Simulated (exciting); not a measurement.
# Core excitons at the O K edge of Li2O, part 2 of 2

Wanted: the near-edge spectrum and the bound core excitons at the O K edge of Li2O.

exciting sodium; X-ray absorption, core-level Bethe-Salpeter equation, exchange and statically screened direct term, Tamm-Dancoff, all-electron LAPW+lo PBE.

So far. Step 5 (Independent particles): Maxima (height): 2.4 eV (0.33), 8.4 eV (0.80), 13.0 eV (0.15) and 17.7 eV (0.26). The spectrum differs from the singlet run by 102 % r.m.s. Moving the earlier curve by +3.3 eV leaves 49 %. The highest maximum lies at 8.4 eV (0.80), against -0.7 eV (1.00). Step 6 (Exchange alone): Maxima (height): 2.4 eV (0.32), 8.5 eV (0.80), 13.0 eV (0.15) and 17.7 eV (0.26). The spectrum differs from the independent-particle run by 4 % r.m.s.

## Step 8: Local-field cutoff

Changed against the first singlet run: cutoff of the screened term (bohr⁻¹) from 3 to 4.

Input file input.xml:

```
<input>
  <title>Li2O</title>
  <structure speciespath="." autormt="false" epslat="1.0e-5">
    <crystal>
      <basevect>0.0000000000 4.3558187165 4.3558187165</basevect>
      <basevect>4.3558187165 0.0000000000 4.3558187165</basevect>
      <basevect>4.3558187165 4.3558187165 0.0000000000</basevect>
    </crystal>
    <species speciesfile="O.xml" rmt="1.755">
      <atom coord="0.0000000000 0.0000000000 0.0000000000"/>
    </species>
    <species speciesfile="Li.xml" rmt="1.904">
      <atom coord="0.7500000000 0.7500000000 0.7500000000"/>
      <atom coord="0.2500000000 0.2500000000 0.2500000000"/>
    </species>
  </structure>
  <groundstate do="skip" xctype="GGA_PBE" ngridk="5 5 5" rgkmax="7" gmaxvr="14" nempty="8" swidth="0.001" maxscl="100" epsengy="1e-5"/>
  <xs xstype="BSE" ngridk="6 6 6" ngridq="6 6 6" vkloff="0.097 0.273 0.493" rgkmax="7" nempty="16" gqmax="4" lmaxapwwf="5" lmaxemat="2" broad="0.01654" tevout="true">
    <energywindow intv="18.239 19.856" points="439"/>
    <screening screentype="full" nempty="31"/>
    <BSE xas="true" xasspecies="1" xasatom="1" xasedge="K" bsetype="singlet" nstlxas="1 12"/>
    <qpointset>
      <qpoint>0 0 0</qpoint>
    </qpointset>
    <plan>
      <doonly task="xsgeneigvec"/>
      <doonly task="screen"/>
      <doonly task="scrcoulint"/>
    </plan>
  </xs>
</input>
```

On the command line:

```sh
OMP_NUM_THREADS=1 mpirun -n 2 exciting
```

Numbers of over 12 decimals in the logs are rounded to 6 here.

What it wrote:

```text
| EXCITING SODIUM started for task xsgeneigvec ( 301)                          =
One-shot GS runs for BSE calculations
One-shot GS runs for k+qmt/2 grids
Info(xsgeneigvec): Generating eigenvectors for Q-point      1
Info(xsgeneigvec): Generation of eigenvectors finished
| EXCITING SODIUM started for task screen ( 430)                               =
Info(screenlauncher): Calculating screening for unshifted q-grid.
Info(screenlauncher): Number of q points:      16
Info(screenlauncher): lowest (partially)  unoccupied state:      7
Info(screenlauncher): highest (partially) occupied state  :      6
Info(screenlauncher): number of occupied states considered:    6
Info(screenlauncher): number of unoccupied states considered:   32
Info(screenlauncher): Starting loop over q-points
Info(screenlauncher): Screening for unshifted q-grid finished
Info(screenlauncher): Screening finished
| EXCITING SODIUM started for task scrcoulint ( 440)                           =
Info(scrcoulintlauncher): Setting up screened Coulomb interaction matrix W.
Info(scrcoulintlauncher): Using momentum transfer vectors from list :   1 to  1
Info(scrcoulintlauncher): Calculating screened Coulomb interaction matrix W
Info(scrcoulintlauncher): Momentum transfer list index: iqmt=  1
Info(scrcoulintlauncher): Momentum transfer: vqmtl=   0.000   0.000   0.000
Info(scrcoulintlauncher): Calculating RR block of W
Info(scrcoulint): Inspecting occupations...
Info(setranges_modxs): Number of non-reduced k-points:      216
Info(setranges_modxs): Number of states considered:       23
Info(setranges_modxs): Number of (partially) occupied states:        2
Info(setranges_modxs): Highest (partially) occupied states:        6
Info(setranges_modxs): Number of (partially) unoccupied states:       17
Info(setranges_modxs): Lowest (partially) unoccupied states:        7
Info(scrcoulint): Selecting transitions...
Info(select_transitions): Inspecting transitions in the  band interval:
  lowest occupied state:   1
  highest occupied state:   2
  lowest unoccupied state:   7
  highest unoccupied state:  18
  Opening gap with a scissor of:      0.000/H      0.000/eV
Info(select_transitions): Number of participating transitions:    5184
Info(scrcoulint): Size of file SCCLI will be about     0.201153 GB
Info(scrcoulint): Using q-grid
Info(scrcoulint): Number of reduced q-points:     16
Info(scrcoulint): Number of non-reduced q-points:    216
Warning(init2/xs): input%xs%gqmax >= gkmax:    4.000000000       3.988603989    
Warning(init2/xs): input%xs%gqmax >= gkmax:    4.000000000       3.988603989    
Warning(init2/xs): input%xs%gqmax >= gkmax:    4.000000000       3.988603989    
Warning(init2/xs): input%xs%gqmax >= gkmax:    4.000000000       3.988603989    
Warning(init2/xs): input%xs%gqmax >= gkmax:    4.000000000       3.988603989    
Warning(init2/xs): input%xs%gqmax >= gkmax:    4.000000000       3.988603989    
Warning(init2offs/xs): input%xs%gqmax >= gkmax:    4.000000000       3.988603989    
Warning(init2offs/xs): input%xs%gqmax >= gkmax:    4.000000000       3.988603989    
Warning(init2offs/xs): input%xs%gqmax >= gkmax:    4.000000000       3.988603989    
Warning(init2offs/xs): input%xs%gqmax >= gkmax:    4.000000000       3.988603989
```

It took 24 min on 2 MPI ranks of Arm Neoverse V1, shared host.

The run was cut off at its time limit.

## Step 9: Coarser mesh

Changed against the first singlet run: k mesh from 6×6×6 to 4×4×4.

Changes to input.xml since step 8:

```diff
@@ -17,3 +17,3 @@
   <groundstate do="skip" xctype="GGA_PBE" ngridk="5 5 5" rgkmax="7" gmaxvr="14" nempty="8" swidth="0.001" maxscl="100" epsengy="1e-5"/>
-  <xs xstype="BSE" ngridk="6 6 6" ngridq="6 6 6" vkloff="0.097 0.273 0.493" rgkmax="7" nempty="16" gqmax="4" lmaxapwwf="5" lmaxemat="2" broad="0.01654" tevout="true">
+  <xs xstype="BSE" ngridk="4 4 4" ngridq="4 4 4" vkloff="0.097 0.273 0.493" rgkmax="7" nempty="16" gqmax="3" lmaxapwwf="5" lmaxemat="2" broad="0.01654" tevout="true">
     <energywindow intv="18.239 19.856" points="439"/>
@@ -26,4 +26,8 @@
       <doonly task="xsgeneigvec"/>
+      <doonly task="writepmatxs"/>
+      <doonly task="scrgeneigvec"/>
+      <doonly task="scrwritepmat"/>
       <doonly task="screen"/>
       <doonly task="scrcoulint"/>
+      <doonly task="exccoulint"/>
     </plan>
```

Input file input.xml for the last start (plan only):

```
  <plan>
    <doonly task="bse"/>
  </plan>
```

On the command line:

```sh
OMP_NUM_THREADS=1 mpirun -n 2 exciting
OMP_NUM_THREADS=2 exciting
```

What it wrote:

```text
| EXCITING SODIUM started for task xsgeneigvec ( 301)                          =
One-shot GS runs for BSE calculations
One-shot GS runs for k+qmt/2 grids
Info(xsgeneigvec): Generating eigenvectors for Q-point      1
Info(xsgeneigvec): Generation of eigenvectors finished
| EXCITING SODIUM started for task writepmatxs ( 320)                          =
Info(writepmatxs): Momentum matrix elements finished
| EXCITING SODIUM started for task scrgeneigvec ( 401)                         =
One-shot GS runs for BSE calculations
One-shot GS runs for k+qmt/2 grids
[...]
Info(setup_bse_block): Setting up RR part of hamiltonian
Info(setup_bse_block): Singlet spin state
Info(bse): Diagonalizing RR Hamiltonian (TDA)
Info(bse): Invoking Lapack routine ZHEEVR
      1536 eigen solutions found in the interval:
         i1=       1 i2=    1536
Info(bse): Writing excition energies and oscillator strengths to text file.
Info(makespectrum_dist): Making spectrum using formula for coupling with time reversed AR basis.
Info(makespectrum_dist): Using formalism for vanishing momentum transfer.
Info(writederived): Writing quantities derived from the macroscopic dielectric function.
Info(bselauncher): Spectrum finished for iqmt=  1
Info(bselauncher): All done for BSE type singlet
```

Run time: 3.6 min. Hardware: 2 MPI ranks.

These settings are cheaper. The spectrum differs from the singlet run by 5 % r.m.s. The highest maximum lies at -0.7 eV (0.94), against -0.7 eV (1.00). The first bright state moves from -0.74 to -1.08 eV. The lowest bare transition of this run lies at 0.18 eV, against 0.00. A coarse mesh samples few band energies, and it inflates the long-range part of the attraction.

```
E (eV)  first run  this run
  -4.0       0.03      0.03
  -3.0       0.05      0.05
  -2.0       0.12      0.12
  -1.0       0.70      0.65
   0.0       0.52      0.55
   1.0       0.28      0.30
   2.0       0.18      0.17
   3.0       0.17      0.16
   4.0       0.59      0.58
   5.0       0.61      0.62
   6.0       0.43      0.43
   7.0       0.19      0.19
   8.0       0.08      0.09
   9.0       0.05      0.05
  10.0       0.06      0.06
  11.0       0.09      0.09
  12.0       0.10      0.10
  13.0       0.08      0.07
  14.0       0.07      0.07
  15.0       0.13      0.14
  16.0       0.18      0.17
  17.0       0.12      0.13
  18.0       0.14      0.12
  19.0       0.21      0.21
```

## Step 10: From independent particles to the full kernel

```
  level  curve passes 0.15 (eV)  highest maximum (eV)  its height
     IP                     1.0                   8.4        0.80
    RPA                     1.1                   8.5        0.80
singlet                    -1.8                  -0.7        1.00
```

```csv
E (eV),IP,RPA,singlet
-4.0,0.01,0.01,0.03
-3.0,0.01,0.01,0.05
-2.0,0.01,0.01,0.12
-1.0,0.02,0.02,0.70
0.0,0.05,0.04,0.52
1.0,0.15,0.14,0.28
2.0,0.30,0.29,0.18
3.0,0.26,0.25,0.17
4.0,0.10,0.10,0.59
5.0,0.10,0.10,0.61
6.0,0.21,0.20,0.43
7.0,0.35,0.33,0.19
8.0,0.70,0.67,0.08
9.0,0.68,0.72,0.05
10.0,0.22,0.23,0.06
11.0,0.12,0.12,0.09
12.0,0.12,0.12,0.10
13.0,0.15,0.15,0.08
14.0,0.13,0.13,0.07
15.0,0.08,0.08,0.13
16.0,0.09,0.09,0.18
17.0,0.18,0.18,0.12
18.0,0.24,0.24,0.14
19.0,0.15,0.15,0.21
```

## Step 11: Summary of results

```
absorber and edge   : O K, atom 1
surroundings        : 8 Li at 2.00 Å (cubic, site symmetry m-3m)
first bright state  : -0.74 eV from the Kohn–Sham onset, on this mesh
highest maximum     : -0.7 eV
cost of the BSE run : 25 min on 2 MPI ranks of Arm Neoverse V1, shared host; the last task ran on as many threads
```

**Reading.** Is a core exciton bound? Yes on this mesh: the first bright state (over 5 % of the brightest) lies at -0.74 eV from the Kohn–Sham onset; weaker or dark states reach down to -1.64 eV. Changing the half width (eV) from 0.45 to 1.35 alters the spectrum by 39 % r.m.s. Exchange alone changes the independent-particle spectrum by 4 % r.m.s. Binding energies aren't converged on 216 k points. The kernel cutoff is low for a compact core orbital, so the effect of exchange is a lower bound. The zero comes from the shifted mesh, which comes near the band minimum without meeting it. The Kohn–Sham onset, 508 eV, is no photon energy: the scale needs a rigid shift. No quasiparticle correction widens the gap or stretches the bands. Vibrations and energy-dependent lifetimes are left out. The structure is a published determination, not relaxed.

[Banner, clock and machine lines of the logs are left out without a mark of their own.]

[Logs are printed without paths, hosts, clocks, repeated set-up lines and the standing remarks that a program may print on its own settings, such as how far it seeks lower states.]

[Hosts, paths, dates, database ids (printed as entryN), source tags and the programs' standing remarks are cut or masked in the printed files.]
